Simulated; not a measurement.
# Mg_B in BP (F-43m), charge −1, part 2 of 2

Wanted: the geometry of Mg_B at charge −1 in BP (F-43m), and the states that it brings. We take a cell of 54 host atoms with 1 B taken out and 1 Mg put in.

Plane-wave PAW DFT, r2SCAN; relaxation and single points of a defect supercell at fixed charge in a uniform background.

So far: The structure; Relaxing the atoms, r2SCAN.

### Step 3. Levels and charges at this geometry

Level of this step: plane-wave PAW DFT, r2SCAN; single point of a charged defect supercell on the structure relaxed with r2SCAN; PAW set soft_1.

This run also reports how far each state near the gap is spread.

Input file qm1.point/input.yaml:

```yaml
crystal:
  checkpoint: "../qm1.relax.run"
  host: checkpoint
total_charge: -1
basis:
  ecutwfc: 500
  xc_grid: 2
hamiltonian:
  xc: r2scan
  pseudopotentials: { kind: paw, paw: { folder: soft_1 } }
kpoints:
  mp_grid: { grid: [2, 2, 2], shift: [0.5, 0.5, 0.5] }
scf:
  occupations: { method: fixed }
  max_iter: 80
output:
  forces: true
  eigenvalues: true
  charged_corrections:
    epsilon: 9.31
    static_epsilon: 9.42
    defect_position: [0.666667, 0.333333, 0.666667]
  eigenstates: { localisation: true }
  populations: true
  band_densities: [{ bands: [v1, v1] }, { bands: [c1, c1] }]
  write_density: true
  write_potential: true
  volumetric_format: npy
  elf: true
checkpoint:
  read: "../qm1.relax.run"
  write: "../qm1.point.run"
  compress: false
  write_wavefunctions: false
  write_every: 100000
```

Started as:

```bash
$ dft run input.yaml --threads 4 --pin off --max-ram 7536MiB --backend cpu --events-out ev --progress --plain --runs-dir out
```

Numbers of over 12 decimals in the logs are rounded to 6 here.

What it wrote:

```text
[...]
crystal.checkpoint: the structure is that of <dir>, a `relax` run, at its step 6: its result, under r2scan at a charge of -1 e; 54 atoms read, 0 with a starting moment; crystal.structure_sha256 for this input is
[...]
Crystal: 54 atoms, lattice volume = 630.129 Å³
Basis set: ecut = 500 eV, 16049 PW (Γ), exchange–correlation on 144×144×144 points (8 copies of the dense FFT grid, shifted against one another)
Bands: 166, of which v1, the nominal top of the filled ones, is band 112 counted from 1 (111 counted from 0)
Symmetry: 1 space group operations
[...]
k-points: 4 of 8 (time reversal used)
[...]
SCF iter   1: F=—  HF=-26505.998001 eV  |F-HF|=—  |Δ(HF+E_count)|=         —  Δρ=1.47e-6  dr2=9.98e-9  dr2_τ=1.60e-10  ethr=1.41e-11  ⟨swp⟩=3.0  Hψ=1561  notcnv=0
[...]
SCF iter   2: F=-26505.998001 eV  HF=-26505.998001 eV  |F-HF|=2.99e-9  |Δ(HF+E_count)|=   4.85e-9  Δρ=9.31e-7  dr2=4.07e-9  dr2_τ=6.12e-11  ethr=4.45e-12  ⟨swp⟩=8.5  Hψ=3099  notcnv=0
SCF 1 converged in 2 iterations: F = -26505.998001 eV  dr2 = 4.07e-9
[...]
SCF converged after 2 iterations
Free energy (F): -26505.998001 eV
[...]
Internal energy: -26505.998001 eV  (E = F + TS)
E sigma→0 (E₀):  -26505.998001 eV
Fermi energy:    9.738493 eV
[...]
--- Forces (eV/Å), atoms counted from 1 ---
  atom   1  B     -0.00137974     0.00063804    -0.00139420
  atom   2  P      0.00101746     0.00113029     0.00049144
  [... 2 atoms left out ...]
  atom   5  B     -0.00323727     0.00311307    -0.00613283
  [... 3 atoms left out ...]
  atom   9  B     -0.00324230    -0.00034445    -0.00036320
  [... 12 atoms left out ...]
  atom  22  P      0.00245134    -0.00521854     0.00216362
  [... 1 atom left out ...]
  atom  24  P      0.00545397    -0.00486239     0.00241082
  [... 3 atoms left out ...]
  atom  28  P     -0.00029388    -0.00469282    -0.00028193
  atom  29  B     -0.00203520     0.00116532    -0.00282803
  [... 10 atoms left out ...]
  atom  40  P      0.00267907    -0.00468803     0.00504018
  atom  41  B     -0.00246649     0.00434120    -0.00178205
  [... 3 atoms left out ...]
  atom  45  B     -0.00300267     0.00182597    -0.00083840
  [... 1 atom left out ...]
  atom  47  Mg    -0.00100693     0.00160207    -0.00054733
  [... 7 atoms left out ...]
  max |Σ_I F_I| component: 5.36e-3 eV/Å
--- Charged-cell corrections in eV (Makov–Payne, q = -1.000 e, ε = 9.310 of the electrons, 9.420 with the ions) ---
[...]
E_corr1          = +0.260537  (monopole, q²α_M/2εL)
  F Makov-Payne    = n/a  (the rows are of the electrons' constant alone; dft place-levels tells what screens the charge)
[...]
--- Band table (eV) ---
[...]
[... further k-points left out ...]
--- Löwdin populations: 54 sites ---
  site symbol       q [e]
     0      B      3.6444
     1      P      4.2737
  [... 2 atoms left out ...]
     4      B      3.6670
  [... 3 atoms left out ...]
     8      B      3.6669
  [... 12 atoms left out ...]
    21      P      4.8954
  [... 1 atom left out ...]
    23      P      4.8999
  [... 3 atoms left out ...]
    27      P      4.9004
    28      B      3.6665
  [... 10 atoms left out ...]
    39      P      4.8998
    40      B      3.6665
  [... 3 atoms left out ...]
    44      B      3.6665
  [... 1 atom left out ...]
    46     Mg      8.5321
  [... 7 atoms left out ...]
  spilling = 0.008488 (of n_electrons = 224.000000)
--- Band densities, each state counted as filled ---
  window                                       electrons  max residual (eV)  cut levels
  bands: [v1, v1]                               2.000000             3.4e-9           1
  bands: [c1, c1]                               2.000000             2.1e-5           1
```

It took 26 s on 4 threads of Arm Neoverse V2, shared host; peak memory 2.6 GiB; 1.7 min of CPU time.

States next to the filling edge at the first k-point, on the run's own zero (eigenstates.tsv). The participation number counts the atoms that a state is spread over, of 54; bands count from 0.

```csv
spin,band,energy (eV),occupation,participation,largest share on,share
both,106,7.981,2.00,41.4,P22,0.05
both,107,8.614,2.00,41.0,P28,0.06
both,108,8.614,2.00,41.0,P40,0.05
both,109,9.152,2.00,10.7,P22,0.26
both,110,9.738,2.00,14.7,P28,0.20
both,111,9.739,2.00,14.7,P40,0.16
both,112,11.178,0.00,51.5,P54,0.03
both,113,11.178,0.00,51.6,P12,0.03
both,114,11.182,0.00,51.4,P14,0.03
both,115,11.446,0.00,45.7,P30,0.03
both,116,11.446,0.00,45.7,P42,0.03
```

Under r2SCAN at the first k-point of a 2×2×2 shifted mesh, the highest filled state is spread over 15 of 54 atoms, and the lowest empty one, 1.44 eV above it, is spread over 52 of 54 atoms.

Löwdin populations of the atoms near the centre, and their excess over far atoms of the same element, which can also hold differences between inequivalent host sites (the log counts sites from 0):

```csv
atom,distance from the centre (Å),electrons,excess
Mg47,0.02,8.532,-
P22,2.22,4.895,0.600
P40,2.23,4.900,0.605
P24,2.24,4.900,0.605
P28,2.25,4.900,0.605
B41,3.23,3.667,0.022
B45,3.24,3.667,0.022
B5,3.24,3.667,0.022
```

Smooth density of the highest filled band in the ac plane at fractional y = 0.333, through the centre, with atoms of B and Mg within 0.45 Å of it.

Ten even steps from '0' (0.000 Å⁻³) to '9' (0.075 Å⁻³), each cell a mean:
```
000000000132100000000000000
000000000111011100000000000
000000000000025752000000000
000000000000025995200000000
000000000000013686310000000
000000000000001233200000000
000000000000000010100000000
011100000000000012201221000
012220000000000001202574100
001221000000000000002699400
000011000000000000001478510
100000000000000000000134310
110000000000000000000001101
100000000000000000000000011
100000000000000000000000023
111000000000000000000000012
144320000000000000000000000
034431000000000000000000000
001221100000000000000000000
000001221000000121000000000
000001342000000122100000000
000000353100000012100000000
000000144100000001100000000
000000011111110000000000000
```
Columns run along a (9.6 Å), rows up along c (9.6 Å). Atoms in or near the plane, at fractional coordinates: B at (0.00, 0.00), B at (0.00, 0.33), B at (0.00, 0.67), B at (0.33, 0.01), B at (0.33, 0.33), B at (0.33, 0.67), B at (0.67, 0.01), B at (0.67, 0.33), Mg at (0.67, 0.67).

Smooth density of the lowest empty band in the ac plane at fractional y = 0.333, through the centre, with atoms of B and Mg within 0.45 Å of it.

Values in units of 1e-3 Å⁻³, 13 rows by 16 columns, each cell a mean:
```
3.8 4.6 2.4 2.0 2.8 3.8 5.1 3.5 2.4 1.7 2.3 5.0 4.4 2.7 2.3 2.5
1.5 2.1 2.9 3.8 2.0 1.1 1.2 0.9 1.4 2.1 1.4 1.6 2.4 4.7 4.9 2.0
2.4 1.8 1.9 2.3 2.6 2.3 1.0 0.7 1.4 2.9 3.0 2.2 1.7 2.4 3.6 3.4
7.1 3.7 1.6 1.5 3.7 7.7 5.1 1.3 1.1 1.2 1.6 2.2 2.5 1.5 2.4 5.7
2.9 3.3 1.8 1.2 1.4 3.1 6.9 2.5 1.6 2.1 1.4 1.4 2.8 2.5 1.2 2.5
2.0 2.2 4.5 4.9 1.7 1.2 2.7 3.2 3.1 3.2 2.0 1.1 2.0 2.8 1.6 1.9
2.4 1.6 3.2 4.9 2.5 1.6 1.8 2.8 3.9 2.6 1.5 1.1 0.9 0.9 1.3 3.2
4.9 2.0 1.4 2.1 3.9 6.3 4.5 2.3 2.0 3.6 6.1 4.4 1.4 0.5 1.9 5.3
3.8 3.0 1.3 1.0 2.4 4.7 7.3 2.8 1.1 1.5 3.5 7.9 3.9 0.8 1.8 4.1
2.2 1.5 1.1 1.1 0.9 2.0 3.5 3.0 3.2 1.9 1.3 2.8 3.0 2.4 2.5 2.6
1.1 0.7 0.6 1.1 1.1 1.0 1.4 2.9 6.0 4.2 1.3 1.3 1.8 3.0 3.5 1.8
3.9 1.8 0.8 0.7 1.5 2.4 1.8 1.6 2.4 2.8 2.8 3.0 2.0 1.8 2.6 4.0
7.6 5.2 1.5 1.2 2.3 3.7 5.2 2.9 1.9 2.1 3.1 7.1 3.6 1.3 2.2 4.3
```
Columns run along a (9.6 Å), rows up along c (9.6 Å). Atoms in or near the plane, at fractional coordinates: B at (0.00, 0.00), B at (0.00, 0.33), B at (0.00, 0.67), B at (0.33, 0.01), B at (0.33, 0.33), B at (0.33, 0.67), B at (0.67, 0.01), B at (0.67, 0.33), Mg at (0.67, 0.67).

Valence density in the ac plane at fractional y = 0.333, through the centre, with atoms of B and Mg within 0.45 Å of it. It is the smooth field of the valence electrons, not physical close to the nuclei.

Ten steps, logarithmic in the rise over the least value, from '_' (0 e/Å³) to '@' (21 e/Å³), each cell a mean:
```
::----::::::::----::----::::::::----::----::::::::----
::::::::--::::--::::::::::::::::::::::::::::::::::--::
::....::::::::::::........::::::::::......::::::::::::
..____....::::::::..______..::::::::..______..::::::::
..________..::--::..________....::....________..::--::
::..______..::::::::..________..::::..________..::::--
::::..____..::::--::::..______..++##**--________..::--
::::::::....::::::::::::........++@@@@##::........::::
::------::::::----::----::::::..::##@@%%--..::::::::--
::::::----::::----::::::::::::::::::====::..::::::::--
::....::::::::::::::..::::::::::::....____..::::::::::
....__....::::::::....__..::::::::::..______..::::::::
::..______..::--::..______..::::::::..________..::::::
::..______..::::::::..______..::--::::..________..::--
::::..____..::::--::::..____..::::--::::..____....::--
::::::......::::::::::::......::::::::::::......::::::
::----::::::::----::----::::::::----::----::::::::----
::::------::::--::::::::::::::::----::::::::::::::--::
::....::::::::::::::....::::::::::::::....::::::::::::
..____....::::::::..____....::::::::....__....::::::::
..________..::--::..________..::--::..________..::--::
::..______..::----::..______..::----::..______..::::--
::::..____..::::--::::........::::--::::..____..::::--
::::::......::::::::::::::..::::--::::::::......::::::
```
Columns run along a (9.6 Å), rows up along c (9.6 Å). Atoms in or near the plane, at fractional coordinates: B at (0.00, 0.00), B at (0.00, 0.33), B at (0.00, 0.67), B at (0.33, 0.01), B at (0.33, 0.33), B at (0.33, 0.67), B at (0.67, 0.01), B at (0.67, 0.33), Mg at (0.67, 0.67).

From the caveats of place-levels on the r2SCAN run of this state at a 2×2×2 shifted mesh, each cut to its opening words:

- charge −1: it parts from the run at its places by a charge that spreads by about 1.8 Å along one vector (1.4 Å or more is wide), by its potential at epsilon 9.31, taken [...]
- charge −1: its alignment with the host at atomic sites is doubtful: the mean over the far sites moves by +0.2087 eV from their farther parts to their nearer, more than [...]

### Step 4. What came out

```
charge                                                                 : −1
total moment                                                           : none, the run has no spin polarisation
energy gained in the first finished relaxation of this state as set up : 5.20 eV, from the randomly displaced start
largest displacement from the ideal sites                              : 0.27 Å
neighbours of Mg47                                                     : P 2.23, P 2.23, P 2.23, P 2.23, B 3.24, B 3.24, B 3.24, B 3.25, B 3.25, B 3.25, B 3.25, B 3.25, B 3.25, B 3.25 Å
move of Mg47 off its site                                              : 0.01 Å
highest filled state at the first k-point                              : spread over 15 of 54 atoms
lowest empty state at the first k-point                                : 1.44 eV above it, spread over 52 of 54 atoms
```

In words: At charge −1 the cell relaxes by 5.20 eV from its start (a figure that depends in part on that start) in its first finished relaxation; after the last one (r2SCAN) atoms stand up to 0.27 Å from the ideal sites; at the first k-point the highest filled state is spread over 15 of 54 atoms and the lowest empty one lies 1.44 eV above it. place-levels (r2SCAN) holds charge −1 at 0 μB, and puts (0/−1) at 0.51 eV above the valence top, with a gap of 1.41 eV. The energy fell by 5.203 eV from the randomly displaced start; against the sites as typed, P28 ends farthest off, by 0.27 Å, once the mean shift is taken out. Against a neutral run at the same places, place-levels reads the difference in charge as wide (1.85 Å where it is widest against the cell, wide from 1.36 Å); the carrier so read can be that of either run. What this leaves open: r2SCAN makes the gap too small and tends to spread out bound carriers.

[Logs are printed without paths, hosts, clocks, repeated set-up lines and the standing remarks that a program may print on its own settings, such as how far it seeks lower states.]

[Hosts, paths, dates, database ids (printed as entryN), source tags and the programs' standing remarks are cut or masked in the printed files.]

[A defect's name tells the site on which it was built; relaxed atoms can leave that site.]

[For some hosts the program warned that the k-mesh of the response run may be too coarse for force constants and the static dielectric constant; such warnings are not shown here.]
